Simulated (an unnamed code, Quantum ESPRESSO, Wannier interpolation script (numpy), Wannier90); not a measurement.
# NbH: intrinsic spin Hall effect, part 3 of 3

Wanted: a Wannier model of NbH with spin–orbit coupling and its spin Hall conductivity.

Quantum ESPRESSO and Wannier90; PBE, plane waves, spinors with spin–orbit coupling; Wannier interpolation.

So far. Step 8 (Berry-phase sums): The model follows the run's bands within 1.5 eV of the Fermi energy to 18 meV r.m.s. and 73 meV at worst, inside the 50 and 400 meV that were set as limits. Step 8 (Berry-phase sums): On the meshes from coarse to fine the spin Hall component z:xy at 100 K reads -369, -368 and -371 (hbar/e) S/cm. The last step changes it by under 1 %, so at the Fermi energy the sum has settled for this model.

**9. Spin Hall conductivity by postw90**

Level of this step: PBE plane-wave DFT on spinors with spin-orbit coupling, PseudoDojo norm-conserving fully relativistic potentials; Wannier interpolation, rigid bands, intrinsic parts (Wannier90).

postw90 gives one component by its own formula, as a check of size and sign.

Input file w.win:

```
(the same file with)
berry = true
berry_task = shc
shc_method = qiao
berry_kmesh = 24 24 24
shc_alpha = 1
shc_beta = 2
shc_gamma = 3
kubo_adpt_smr = false
kubo_smr_fixed_en_width = 0.1
fermi_energy_min = 16.0986
fermi_energy_max = 18.0986
fermi_energy_step = 0.1
```

Command:

```
> OMP_NUM_THREADS=1 mpirun -n 2 postw90.x w > shc.out
```

The program printed:

```text
[excerpt: banners, tables of k-points and intermediate centres left out]
                                    SYSTEM
                                    ------
                              Lattice Vectors (Ang)
                    a_1    -1.606964   1.606964   1.984301
                    a_2     1.606964  -1.606964   1.984301
                    a_3     1.606964   1.606964  -1.984301
                   Unit Cell Volume:      20.49651  (Ang^3)
                        Reciprocal-Space Vectors (Ang^-1)
                    b_1     0.000000   1.954986   1.583224
                    b_2     1.954986   0.000000   1.583224
                    b_3     1.954986   1.954986   0.000000
 *----------------------------------------------------------------------------*
 |   Site       Fractional Coordinate          Cartesian Coordinate (Ang)     |
 +----------------------------------------------------------------------------+
 | nb   1   0.00000   0.00000   0.00000   |    0.00000   0.00000   0.00000    |
 | h    1   0.50000   0.50000   0.00000   |    0.00000   0.00000   1.98430    |
 *----------------------------------------------------------------------------*
 *-------------------------------- POSTW90 -----------------------------------*
 |  Number of Wannier Functions               :                20             |
 |  Number of electrons per state             :                 1             |
 |  Scissor shift applied to conduction bands :             0.000             |
 |  Number of valence bands                   :       not defined             |
 |  Fermi energy     :      21 steps from   16.099 to   18.099 eV             |
 |  Output verbosity (1=low, 5=high)          :                 1             |
 |  Timing Level (1=low, 5=high)              :                 1             |
[... cut ...]
 +----------------------------------------------------------------------------+
 | Completeness relation is fully satisfied [Eq. (B1), PRB 56, 12847 (1997)]  |
 +----------------------------------------------------------------------------+
 |                  b_k Vectors (Ang^-1) and Weights (Ang^2)                  |
 |                  ----------------------------------------                  |
 |            No.         b_k(x)      b_k(y)      b_k(z)        w_b           |
 |            ---        --------------------------------     --------        |
 +----------------------------------------------------------------------------+
 |                           b_k Directions (Ang^-1)                          |
 |                           -----------------------                          |
 |            No.           x           y           z                         |
 |            ---        --------------------------------                     |
 +----------------------------------------------------------------------------+
 Reading restart information from file w.chk :
 written on   at 22:30:57 ... done
 Reading overlaps from w.mmn in get_AA_R
 Reading spin matrices from w.spn in get_SS_R : Created
 Reading spin matrices from w.spn in get_SHC_R : Created
 Reading overlaps from w.mmn in get_SHC_R
 Properties calculated in module  b e r r y
   * Spin Hall Conductivity
     Qiao's SHC (Phys.Rev.B 98.214402)
     Fermi energy scan
 Calculation started
   k-points       wall      diff
 Interpolation grid: 24 24 24
 Using fixed smearing
       fixed smearing width    0.100 eV
 Output data files related to Spin Hall conductivity:
   * w-shc-fermiscan.dat
 All done: postw90 exiting
```

T = 0 K, mesh [24, 24, 24]. Table of spin Hall conductivity, z:xy by shift of the Fermi energy, zero at the Fermi energy typed for the model:

```
shift of the Fermi energy (eV)  spin Hall conductivity, z:xy ((hbar/e) S/cm)
                        -1.000                                          -120
                        -0.900                                          -161
                        -0.800                                          -226
                        -0.700                                          -374
                        -0.600                                          -428
                        -0.500                                          -503
                        -0.400                                          -693
                        -0.300                                          -867
                        -0.200                                         -1060
                        -0.100                                          -481
                         0.000                                          -402
                         0.100                                          -288
                         0.200                                          -190
                         0.300                                          -176
                         0.400                                          -180
                         0.500                                          -266
                         0.600                                          -315
                         0.700                                          -465
                         0.800                                          -594
                         0.900                                          -195
                         1.000                                          -146
```

The scan is centred on the Fermi energy typed for the model. At zero temperature and on this coarse mesh it is a rough check: at zero shift it gives -402, and the dense sum at 100 K gave -371 for this component, at a Fermi energy moved by +36 meV. The two also damp close pairs of states differently (0.1 and 0.02 eV), which matters where spin–orbit splittings are that small.

**10. By hand**

The volume an atom is 10.25 Å³, and its cube root, d = 2.17 Å, serves as a length scale. One conductance quantum over that length gives (e²/h)/d = 3.874×10⁻⁵ S / 2.17×10⁻⁸ cm = 1785 S/cm. The computed -371 (ħ/e) × S/cm is -0.21 of that. For a sample with a resistivity of 50 μΩ cm (σ = 2×10⁴ S/cm, a value assumed for the example) the spin Hall angle, θ = (2e/ħ) σ_s/σ, would be 2 × -371/20000 = -3.7 %; authors who leave out the factor 2 quote half of that.

**11. Results**

```json
{"spin Hall conductivity z:xy (spin:current,field) at 100 K": "-371 (hbar/e) S/cm", "Wannier functions": "20, miss along the path 18 meV r.m.s. near the Fermi energy"}
```

The spin Hall conductivity z:xy is -371 (hbar/e) S/cm. Within ±1.0 eV this spin Hall component is largest in size, about -801, with the Fermi energy shifted by -0.30 eV; away from zero shift the mesh wasn't checked. The largest component of the tensor is another one, x:zy with 634 on the last mesh and 628 on the one before. Only the intrinsic part is computed; wherever there are carriers, scattering adds side-jump and skew parts of either sign. The cell comes from a database of computed structures and need not be a phase that has been made.

[Logs and program files are shortened in this print: banners, set-up blocks, solver, clock and traceback lines can be left out without a mark of their own.]

[Logs are printed without paths, hosts, clocks, repeated set-up lines and the standing remarks that a program may print on its own settings, such as how far it seeks lower states.]

[Hosts, paths, dates, database ids (printed as entryN), source tags and the programs' standing remarks are cut or masked in the printed files.]

[Where a cell is said to come from a database of computed structures, the database is the Materials Project.]

[Lattice constants of own cells that a recipe calls measured were typed without a cited source.]

[This study's Quantum ESPRESSO runs used version 7.5.]
